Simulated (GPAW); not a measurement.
## Energy-loss spectra of MnAs at finite momentum

What would EELS show for MnAs at finite q? The cell comes from an older database entry, whose edges can differ from later determinations, mostly by under a per cent.

Method: DFT, LDA, plane-wave PAW (GPAW data sets), scalar-relativistic, RPA, finite momentum transfer, in GPAW 26.7.0.

The database entry behind the starting cell differs from later determinations by our own check (0.1 to 0.3 % short, probably kX units), so it need not match the best structure at ambient conditions.

**1. Set-up**

It takes space group P6_3/mmc (No. 194, hexagonal). Conventional cell: a = 3.710 Å, b = 3.710 Å, c = 5.691 Å, α = 90.00°, β = 90.00°, γ = 120.00°. Nearest to As lie 6 Mn at 2.57 Å. Nearest to Mn lie 6 As at 2.57 Å and 2 Mn at 2.85 Å. Farther neighbours are not listed.

**2. Ground state**

The self-consistent density comes first; it also tells whether there is a gap, which decides the occupations and the need for a Drude term.

This step: DFT, LDA, plane-wave PAW (GPAW data sets), scalar-relativistic, ground state (GPAW 26.7.0).

The input, gs.py:

```python
from ase import Atoms
from ase.dft.bandgap import bandgap
from gpaw import GPAW, PW, FermiDirac

atoms = Atoms(['As', 'As', 'Mn', 'Mn'],
              cell=[[3.709999999977, 0.000000000000, 0.000000000000],
                    [-1.854999999988, 3.212954248020, 0.000000000000],
                    [0.000000000000, 0.000000000000, 5.691000000000]],
              scaled_positions=[[0.666666666667, 0.333333333333, 0.750000000000],
                                [0.333333333333, 0.666666666667, 0.250000000000],
                                [0.000000000000, 0.000000000000, 0.500000000000],
                                [0.000000000000, 0.000000000000, 0.000000000000]],
              pbc=[True, True, True])
atoms.set_initial_magnetic_moments([0.0, 0.0, 4.0, 4.0])
atoms.calc = GPAW(mode=PW(500), xc='LDA', kpts={'size': (9, 9, 4), 'gamma': True},
                  occupations=FermiDirac(0.05), maxiter=150, txt='gs.txt')
print('energy (eV)', atoms.get_potential_energy())
print('Fermi level (eV)', atoms.calc.get_fermi_level())
print('valence electrons', atoms.calc.get_number_of_electrons())
print('gap (eV)', bandgap(atoms.calc, output=None)[0])
print('direct gap (eV)', bandgap(atoms.calc, direct=True, output=None)[0])
print('moments', atoms.get_magnetic_moments().round(3).tolist())
atoms.calc.write('gs.gpw')
```

Launch:

```bash
OMP_NUM_THREADS=1 python gs.py
```

Numbers of over 12 decimals in the logs are rounded to 6 here.

The log of the run:

```text
__  _  _
 | _ |_)|_||  |
 |__||  | ||/\| - 26.7.0

Versions:
  Python: 3.12.14
  ASE:    3.29.0
  Numpy:  2.5.5
  Scipy:  1.18.1
  Libxc:  7.0.0

Input parameters:
  mode=PW(ecut=500.0),
  kpts=MonkhorstPack(size=(9, 9, 4), gamma=True),
  maxiter=150,
  occupations=Occupations(name='fermi-dirac', width=0.05, fixmagmom=False),
  xc=XC(name='LDA')

Diagonalizing LCAO Hamiltonian
Converting LCAO to pw mode

            As
[...]
|         26 |        11.283 |     0.000 |        11.842 |     0.000 |
|        ... |               |           |               |           |
|         32 |        17.965 |     0.000 |        18.825 |     0.000 |

No gap
No difference between direct/indirect transitions

--- standard output ---
energy (eV) -32.537707
Fermi level (eV) 7.424064
valence electrons 40.0
gap (eV) 0.0
direct gap (eV) 0.0
moments [-0.088, -0.088, 2.889, 2.889]
[key lines of the parts left out:]
Converged in 12 steps
Free energy:     -32.551283
dipole moment: (-8.341666, -14.448190, -12.795803)  # |e|*Ang
```

The job ended after 87 s (1 thread of Arm Neoverse V2, shared host; peak memory 0.24 GiB).

This step gave:

* energy: -32.54 eV
* Fermi energy: 7.424 eV
* electrons: 40
* site moments: -0.088, -0.088, 2.889, 2.889 μB

There are states at the Fermi level within the smearing, so the occupations stay smeared.

**3. Bands for the response**

At the fixed density, many empty bands are solved on the mesh of the response, since the spectrum sums over them.

This step: DFT, LDA, plane-wave PAW (GPAW data sets), scalar-relativistic, bands at fixed density (GPAW 26.7.0).

The input, nscf.py:

```python
from ase.dft.bandgap import bandgap
from gpaw import GPAW, FermiDirac

calc = GPAW('gs.gpw').fixed_density(kpts={'size': (12, 12, 12), 'gamma': True}, nbands=60, convergence={'bands': 54},
                                    occupations=FermiDirac(0.05), txt='nscf.txt')
print('gap (eV)', bandgap(calc, output=None)[0])
print('direct gap (eV)', bandgap(calc, direct=True, output=None)[0])
print('top band over the Fermi level (eV)', min(calc.get_eigenvalues(kpt=k)[53] for k in range(len(calc.get_ibz_k_points()))) - calc.get_fermi_level())
calc.write('full.gpw', mode='all')
```

Launch:

```bash
OMP_NUM_THREADS=1 python nscf.py
```

The log of the run:

```text
Diagonalizing LCAO Hamiltonian
Converting LCAO to pw mode
convergence criteria:
- Maximum integral of absolute [eigenst]ate change: 4e-08 eV^2 / valence electron
maximum number of iterations: 150

SCF iterations
|iter     |      energy | eigst |  dens |  magmom |
|iter:   1||             | +3.12 |       |  +5.8292|
|iter:   2||             | +1.91 |       |  +5.8292|
|iter:   3||             | +0.66 |       |  +5.8292|
[...]
|iter:  20||             | -7.19 |       |  +5.8292|
|iter:  21||             | -7.37 |       |  +5.8292|
|iter:  22||             | -7.60c|       |  +5.8292|
SCF steps: 22
  __  _  _
 | _ |_)|_||  |
 |__||  | ||/\| - 26.7.0

Versions:
  Python: 3.12.14
  ASE:    3.29.0
  Numpy:  2.5.5
  Scipy:  1.18.1
  Libxc:  7.0.0

Input parameters:
  mode=PW(ecut=500.0),
  convergence={'bands': 54},
  gpts=array([20, 20, 30]),
  kpts=MonkhorstPack(size=(12, 12, 12), gamma=True),
  maxiter=150,
  nbands=60,
  occupations=Occupations(name='fermi-dirac', width=0.05, fixmagmom=False),
  parallel={},
  xc=XC(name='LDA')

--- standard output ---
gap (eV) 0.0
direct gap (eV) 0.0
top band over the Fermi level (eV) 25.243946
```

Elapsed: 15 min, on 1 thread; peak memory 0.9 GiB.

**4. Loss at finite momentum**

The inverse dielectric function at finite momentum is what electrons and inelastic X-rays measure.

This step: DFT, LDA, plane-wave PAW (GPAW data sets), scalar-relativistic, RPA, finite momentum transfer (GPAW 26.7.0).

The input, eels.py:

```python
import numpy as np
from gpaw.response.df import DielectricFunction

df = DielectricFunction('full.gpw', frequencies={'type': 'nonlinear', 'domega0': 0.03, 'omega2': 8},
                        ecut=30,
                        eta=0.1,
                        nbands=54,
                        txt='df.txt')
for i, q_c in enumerate([[0.0000000000, 0.0000000000, 0.0833333333], [0.0000000000, 0.0000000000, 0.2500000000], [0.0000000000, 0.0000000000, 0.5000000000]]):
    df.get_eels_spectrum(xc='RPA', q_c=np.array(q_c), filename=f'eels_{i}.csv')
```

Launch:

```bash
OMP_NUM_THREADS=1 python eels.py
```

The log of the run:

```text
Using integrator: PointIntegrator
NonLinearFrequencyDescriptor(from 0.000 to 111.860 eV, 550 points)
Nonperiodic BCs:  [False False False]
Using integrator: PointIntegrator
NonLinearFrequencyDescriptor(from 0.000 to 111.860 eV, 550 points)
Nonperiodic BCs:  [False False False]
Using integrator: PointIntegrator

Calculating chi0 body with:
    Ground state adapter containing:
    Number of spins: 2
    Number of kpoints: 1728
    Number of irreducible kpoints: 193
    Number of completely occupied states: 14
    Number of partially occupied states: 26

    Linear response parametrization:
    q_c: [0.0, 0.0, 0.0833333333]
    Number of frequency points: 550
    Planewave cutoff: 30.0
    Number of bands: 54
    Number of planewaves: 23
    Broadening (eta): 0.1

Integrating chi0 body.

Symmetries of q_c:
    Direct symmetries (Uq -> q): 6
    Indirect symmetries (TUq -> q): 0
In total 6 allowed symmetries.

372 groups of equivalent kpoints. 78.472222% reduction.

Integral kind: spectral function
```

Wall time 4.8 min (1 thread); peak memory 0.32 GiB.

Read-outs, printed or worked out from the files:

```
centre of weight of the strongest loss peak in the window : 20.94 eV
```

The momentum lies along (0.00, 0.00, 1.00); shown as far as the bands summed reach, 25 eV; sum at mesh points, not converged in k. Table of loss function −Im 1/ε(q,E) by energy loss; read off at these points:

```
energy loss (eV)  q = 0.09 Å⁻¹  q = 0.28 Å⁻¹  q = 0.55 Å⁻¹
             0.0             0             0             0
             1.0        0.0235        0.0163        0.0171
             2.0        0.0647        0.0573        0.0324
             3.0        0.0810        0.0787        0.0576
             4.0        0.0748        0.0790        0.0907
             5.0        0.0896        0.0815         0.100
             6.0         0.110         0.119         0.127
             7.0         0.228         0.249         0.223
             8.0         0.208         0.197         0.222
             9.0         0.242         0.224         0.253
            10.0         0.316         0.318         0.294
            11.0         0.348         0.318         0.279
            12.0         0.447         0.402         0.348
            13.0         0.533         0.479         0.424
            14.0         0.657         0.643         0.573
            15.0         0.866         0.783         0.655
            16.0         0.975         0.906         0.817
            17.0          1.09          1.10         0.969
            18.0          1.61          1.55          1.30
            19.0          2.00          1.93          1.65
            20.0          2.55          2.51          2.30
            21.0          2.92          2.89          2.63
            21.2          3.21          2.88          2.63
            21.5          2.88          3.02          2.54
            22.0          2.36          2.48          2.62
            23.0          1.96          1.99          2.18
            24.0          1.57          1.59          1.79
            25.0          1.34          1.30          1.40
```

The loss function −Im 1/ε(q,E) (q = 0.09 Å⁻¹) has its highest peak at 21.2 eV.

**5. Summary of results**

```json
{
  "centre of weight of the strongest loss peak in the window (loss at finite momentum, q = 0.09 per Å)": "20.9 eV"
}
```

What this shows: At q = 0.09 Å⁻¹ the loss function has distinct maxima near 21.2 eV. Heights and fine structure depend on the k-mesh and the broadening typed. The window ends at 25 eV, and stronger loss can lie above it. 

[Machine, clock and banner lines and Python warnings are left out of the logs.]

[Logs are printed without paths, hosts, clocks, repeated set-up lines and the standing remarks that a program may print on its own settings, such as how far it seeks lower states.]

[Hosts, paths, dates, database ids (printed as entryN), source tags and the programs' standing remarks are cut or masked in the printed files.]
